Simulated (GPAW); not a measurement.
## A GW run on ZrSe2 (P-3m1) in GPAW, with inputs changed

A base run on ZrSe2 (P-3m1), then changed inputs.

Main program and level: GPAW 26.7.0; LDA and many-body steps on it, plane waves.

The database entry behind the starting cell differs from later determinations by our own check (c about 0.8 % long), so it need not match the best structure at ambient conditions.

## (1) Starting point

The structure is trigonal, space group P-3m1 (No. 164). The conventional cell has a = 3.798 Å, b = 3.798 Å, c = 6.192 Å, α = 90.00°, β = 90.00°, γ = 120.00°. Nearest to Zr lie 6 Se at 2.68 Å. Nearest to Se lie 3 Zr at 2.68 Å. Farther neighbours and most contacts between anions are not listed.

Coordinates:

```cif
data_structure
_symmetry_space_group_name_H-M 'P-3m1'
_symmetry_Int_Tables_number 164
_cell_length_a 3.7980
_cell_length_b 3.7980
_cell_length_c 6.1920
_cell_angle_alpha 90.000
_cell_angle_beta 90.000
_cell_angle_gamma 120.000
_cell_volume 77.35
loop_
_atom_site_label
_atom_site_type_symbol
_atom_site_symmetry_multiplicity
_atom_site_Wyckoff_symbol
_atom_site_fract_x
_atom_site_fract_y
_atom_site_fract_z
_atom_site_occupancy
Zr1 Zr 1 a 0.00000 0.00000 0.00000 1
Se1 Se 2 d 0.33333 0.66667 0.25000 1
```

The cell and positions come from the Crystallography Open Database and are kept as given unless a step says otherwise.

## (2) Base

This step: GPAW 26.7.0; G0W0 on LDA, plane waves, PAW.

G0W0 replaces the xc potential by the self-energy, built once from these orbitals. Only a window of levels is corrected, while the sums run over the empty bands that the input names.

Input file run.py:

```python
import json
import numpy as np
from gpaw.mpi import world
from gpaw.response.g0w0 import G0W0

gw = G0W0('full.gpw',
    filename='gw',
    kpts=[0, 23],
    bands=(10, 14),
    ecut=100,
    nbands=175,
    integrate_gamma='WS',
    mpa={'npoles': 4, 'wrange': [0, 40], 'varpi': 20.0, 'eta0': 0.01, 'eta_rest': 1.0, 'alpha': 1})
gw.calculate()
res = {mode: {k: v for k, v in r.items() if k != 'sigma_eskwn'}
       for mode, r in gw.all_results.items()}

if world.rank == 0:
    with open('result.json', 'w') as f:
        json.dump(res, f, default=lambda x: x.tolist())
```

Launch:

```
mpirun -n 8 gpaw python run.py
```

Numbers of over 12 decimals in the logs are rounded to 6 here.

Output:

```text
Using integrator: PointIntegrator
FrequencyGridDescriptor(from 0.000+0.010j to 40.000+20.000j eV, 8 points)
Nonperiodic BCs:  [False False False]
Using integrator: PointIntegrator
FrequencyGridDescriptor(from 0.000+0.010j to 40.000+20.000j eV, 8 points)
Nonperiodic BCs:  [False False False]
  ___  _ _ _
 |   || | | |
 | | || | | |
 |__ ||_____|
 |___|

BZ k-points: Symmetries present (total): 12

  [... matrices ...]
144 k-points: 6 x 6 x 4 Monkhorst-Pack grid + [1/12,1/12,1/8]
24 k-points in the irreducible part of the Brillouin zone
       k-points in crystal coordinates                weights
   0:     0.00000000    0.00000000    0.00000000          1/144
   1:     0.00000000    0.00000000    0.25000000          2/144
   2:     0.00000000    0.00000000    0.50000000          1/144
   3:     0.16666667    0.00000000   -0.25000000          6/144
   4:     0.16666667    0.00000000    0.00000000          6/144
   5:     0.16666667    0.00000000    0.25000000          6/144
   6:     0.16666667    0.00000000    0.50000000          6/144
   7:     0.33333333   -0.16666667    0.00000000          6/144
   8:     0.33333333   -0.16666667    0.25000000         12/144
   9:     0.33333333   -0.16666667    0.50000000          6/144
          ...
  23:     0.50000000    0.50000000    0.50000000          3/144

Distributing spins, k-points and bands (1 x 2 x 4) over 8 processes
Number of blocks: 1

Quasi particle states:
k-points (IBZ indices): [0, 23]
Band range: (10, 14)
  [... matrices ...]
Computational parameters:
Plane wave cut-off: 100 eV
Number of bands: 175
Coulomb cutoff: None
Broadening: 0.1 eV

fxc modes: GW
Kernel: RPA
Using multipole approximation:
  Number of poles: 4
  Energy range: Re(E[-1]) = 1.470 Hartree
  Imaginary range: Im(E[-1]) = 0.735 Hartree
  Imaginary shift: Im(E[1]) = 0.037 Hartree
  Imaginary Origin shift: Im(E[0])= 0.000 Hartree
Summing all q:

Calculating screened Coulomb potential
No Coulomb truncation
FrequencyGridDescriptor(from 0.000+0.010j to 40.000+20.000j eV, 8 points)
Removing empty qpoint cache files...

Calculating chi0 body with:
    Ground state adapter containing:
    Number of spins: 1
    Number of kpoints: 144
    Number of irreducible kpoints: 24
    Number of completely occupied states: 12
    Number of partially occupied states: 12
    Occupied states memory: 2.34375 M / cpu

    Linear response parametrization:
    q_c: [1.3877787807814457e-17, 1.3877787807814457e-17, 0.0]
    Number of frequency points: 8
    Planewave cutoff: 100.0
    Number of bands: 175
    Number of planewaves: 161
    Broadening (eta): 1e-06
    comm.size: 8
    kncomm.size: 8
    blockcomm.size: 1

    Memory estimate of potentially large arrays:
        chi0_wGG: 3.164185 M / cpu
Integrating chi0 body.

Symmetries of q_c:
    Direct symmetries (Uq -> q): 12
    Indirect symmetries (TUq -> q): 0
In total 12 allowed symmetries.

  [... matrices ...]
24 groups of equivalent kpoints. 83.333333% reduction.

Integral kind: response function
Integrating chi0 head and wings.

Symmetries of q_c:
    Direct symmetries (Uq -> q): 12
    Indirect symmetries (TUq -> q): 0
In total 12 allowed symmetries.

  [... matrices ...]
24 groups of equivalent kpoints. 83.333333% reduction.

Integral kind: response function wings

Calculating chi0 body with:
    Ground state adapter containing:
    Number of spins: 1
    Number of kpoints: 144
    Number of irreducible kpoints: 24
    Number of completely occupied states: 12
    Number of partially occupied states: 12
[... the further q-points ...]

Results:
f:      Occupation numbers
eps:     KS-eigenvalues [eV]
vxc:     KS vxc [eV]
exx:     Exact exchange [eV]
sigma:   Self-energies [eV]
dsigma:  Self-energy derivatives
Z:       Renormalization factors
qp:      QP-energies [eV]

k-point 0 (0): (0.000, 0.000, 0.000)                GW
band       f     eps     vxc     exx   sigma  dsigma       Z      qp
                                                                   GW
  10   1.000   5.303 -16.066 -17.461   1.281  -0.323   0.756   5.216
  11   1.000   5.353 -15.796 -17.313   1.395  -0.330   0.752   5.261
  12   0.000   6.321 -16.225 -10.600  -4.362  -0.359   0.736   7.249
  13   0.000   6.321 -16.225 -10.600  -4.362  -0.359   0.736   7.249

k-point 1 (23): (0.500, 0.500, 0.500)                GW
band       f     eps     vxc     exx   sigma  dsigma       Z      qp
                                                                   GW
  10   1.000   4.305 -15.476 -17.514   1.781  -0.337   0.748   4.112
  11   1.000   4.380 -15.356 -17.366   1.774  -0.345   0.744   4.205
  12   0.000   5.639 -14.785  -9.973  -3.815  -0.339   0.747   6.384
  13   0.000   7.775 -17.949 -10.989  -5.430  -0.408   0.710   8.861
```

It took 4.5 min on 8 MPI ranks of Intel Xeon Platinum 8259CL at 2.50GHz (Skylake/Cascade Lake), shared host; peak memory 2.9 GiB.

Numbers from this step:

```
G0W0 gap on the points computed              : 1.123 eV
least direct G0W0 gap on the computed points : 1.989 eV
Z at the valence top                         : 0.7519
Z at the conduction bottom                   : 0.7469
starting gap on the mesh                     : 0.2860 eV
k of the valence top                         : 0, 0, 0
k of the conduction bottom                   : 0.5, 0.5, 0.5
```

The gap on the mesh goes from 0.29 eV to 1.12 eV, a correction of +0.84 eV.

## (3) Number of poles

Edit run.py of step 2 so:

```diff
@@ -12,3 +12,3 @@
     integrate_gamma='WS',
-    mpa={'npoles': 4, 'wrange': [0, 40], 'varpi': 20.0, 'eta0': 0.01, 'eta_rest': 1.0, 'alpha': 1})
+    mpa={'npoles': 3, 'wrange': [0, 30], 'varpi': 20.0, 'eta0': 0.01, 'eta_rest': 1.0, 'alpha': 1})
 gw.calculate()
```

Launch:

```
mpirun -n 8 gpaw python run.py
```

Output:

```text
Using integrator: PointIntegrator
FrequencyGridDescriptor(from 0.000+0.010j to 30.000+20.000j eV, 6 points)
Nonperiodic BCs:  [False False False]
Using integrator: PointIntegrator
FrequencyGridDescriptor(from 0.000+0.010j to 30.000+20.000j eV, 6 points)
Nonperiodic BCs:  [False False False]
  ___  _ _ _
 |   || | | |
 | | || | | |
 |__ ||_____|
 |___|

BZ k-points: Symmetries present (total): 12

  [... matrices ...]
144 k-points: 6 x 6 x 4 Monkhorst-Pack grid + [1/12,1/12,1/8]
24 k-points in the irreducible part of the Brillouin zone
       k-points in crystal coordinates                weights
   0:     0.00000000    0.00000000    0.00000000          1/144
   1:     0.00000000    0.00000000    0.25000000          2/144
   2:     0.00000000    0.00000000    0.50000000          1/144
[...]
9:     0.33333333   -0.16666667    0.50000000          6/144
          ...
  23:     0.50000000    0.50000000    0.50000000          3/144

Distributing spins, k-points and bands (1 x 2 x 4) over 8 processes
Number of blocks: 1

Quasi particle states:
k-points (IBZ indices): [0, 23]
Band range: (10, 14)
  [... matrices ...]
Computational parameters:
Plane wave cut-off: 100 eV
Number of bands: 175
Coulomb cutoff: None
Broadening: 0.1 eV

fxc modes: GW
Kernel: RPA
Using multipole approximation:
  Number of poles: 3
  Energy range: Re(E[-1]) = 1.102 Hartree
  Imaginary range: Im(E[-1]) = 0.735 Hartree
  Imaginary shift: Im(E[1]) = 0.037 Hartree
  Imaginary Origin shift: Im(E[0])= 0.000 Hartree
Summing all q:

Calculating screened Coulomb potential
No Coulomb truncation
FrequencyGridDescriptor(from 0.000+0.010j to 30.000+20.000j eV, 6 points)
Removing empty qpoint cache files...

Calculating chi0 body with:
    Ground state adapter containing:
[...]
q_c: [1.3877787807814457e-17, 1.3877787807814457e-17, 0.0]
    Number of frequency points: 6
    Planewave cutoff: 100.0
    Number of bands: 175
    Number of planewaves: 161
    Broadening (eta): 1e-06
    comm.size: 8
    kncomm.size: 8
    blockcomm.size: 1

    Memory estimate of potentially large arrays:
        chi0_wGG: 2.373138 M / cpu
Integrating chi0 body.

Symmetries of q_c:
    Direct symmetries (Uq -> q): 12
    Indirect symmetries (TUq -> q): 0
In total 12 allowed symmetries.

  [... matrices ...]
24 groups of equivalent kpoints. 83.333333% reduction.

Integral kind: response function
Integrating chi0 head and wings.

Symmetries of q_c:
    Direct symmetries (Uq -> q): 12
    Indirect symmetries (TUq -> q): 0
In total 12 allowed symmetries.

  [... matrices ...]
24 groups of equivalent kpoints. 83.333333% reduction.

Integral kind: response function wings

Calculating chi0 body with:
    Ground state adapter containing:
    Number of spins: 1
    Number of kpoints: 144
    Number of irreducible kpoints: 24
    Number of completely occupied states: 12
    Number of partially occupied states: 12
[... the further q-points ...]

Results:
f:      Occupation numbers
eps:     KS-eigenvalues [eV]
vxc:     KS vxc [eV]
exx:     Exact exchange [eV]
sigma:   Self-energies [eV]
dsigma:  Self-energy derivatives
Z:       Renormalization factors
qp:      QP-energies [eV]

k-point 0 (0): (0.000, 0.000, 0.000)                GW
band       f     eps     vxc     exx   sigma  dsigma       Z      qp
                                                                   GW
  10   1.000   5.303 -16.066 -17.461   1.318  -0.320   0.758   5.244
  11   1.000   5.353 -15.796 -17.313   1.421  -0.326   0.754   5.281
  12   0.000   6.321 -16.225 -10.600  -4.332  -0.350   0.741   7.278
[...]
k-point 1 (23): (0.500, 0.500, 0.500)                GW
band       f     eps     vxc     exx   sigma  dsigma       Z      qp
                                                                   GW
[...]
12   0.000   5.639 -14.785  -9.973  -3.807  -0.331   0.751   6.394
  13   0.000   7.775 -17.949 -10.989  -5.374  -0.391   0.719   8.915
```

Run time: 3.8 min. Hardware: 8 MPI ranks; peak memory 2.7 GiB.

This step gave:

```yaml
g0w0_gap_on_the_points_computed: 1.114 eV
least_direct_g0w0_gap_on_the_computed_points: 1.998 eV
z_at_the_valence_top: 0.7544
z_at_the_conduction_bottom: 0.7511
starting_gap_on_the_mesh: 0.2860 eV
k_of_the_valence_top: 0, 0, 0
k_of_the_conduction_bottom: 0.5, 0.5, 0.5
```

Against G0W0 in GPAW (6×6×4 mesh, 175 bands, screening to 100 eV, multipole), the gap moves by −0.010 eV.

## (4) The runs together

Times are wall times on 8 MPI ranks of Intel Xeon Platinum 8259CL at 2.50GHz (Skylake/Cascade Lake), shared host, good to a factor of about two.

```
            run   mesh  bands  screening cutoff (eV)  DFT gap (eV)  gap on the mesh (eV)  direct (eV)     time
           base  6×6×4    175                    100         0.286                 1.123        1.989  4.5 min
number of poles  6×6×4    175                    100         0.286                 1.114        1.998  3.8 min
```

## (5) Outcome

| Property | Result |
| --- | --- |
| base | 1.123 eV |
| number of poles | 1.114 eV |
| known limits | not at the basis limit; no spin-orbit coupling; coarse k mesh |

**Reading.** Number of poles: −0.010 eV against base. Bands and cutoff are finite, so the gap is not at the basis limit. The miss can reach some tenths of an eV and take either sign; the mesh is an error of its own. These stock PAW sets were not made for GW; the filled d or f shell of Se lies in the frozen core, which bears on start and correction. In the G0W0 runs levels were corrected at 2 k points alone, so a gap called «on the mesh» is the least over those, and an edge elsewhere would be missed. The 6×6×4 mesh is coarse for this cell, which bears on the long-range parts of exchange and screening. The many-body steps are scalar-relativistic: spin-orbit coupling is not in them.

[Paths, hosts, dates, memory and timing lines, banners, echoed tables and standing remarks are left out of the program output.]

[Logs are printed without paths, hosts, clocks, repeated set-up lines and the standing remarks that a program may print on its own settings, such as how far it seeks lower states.]

[Runs of the session that timed out or met a known fault of the program may be left out.]

[Hosts, paths, dates, database ids (printed as entryN), source tags and the programs' standing remarks are cut or masked in the printed files.]
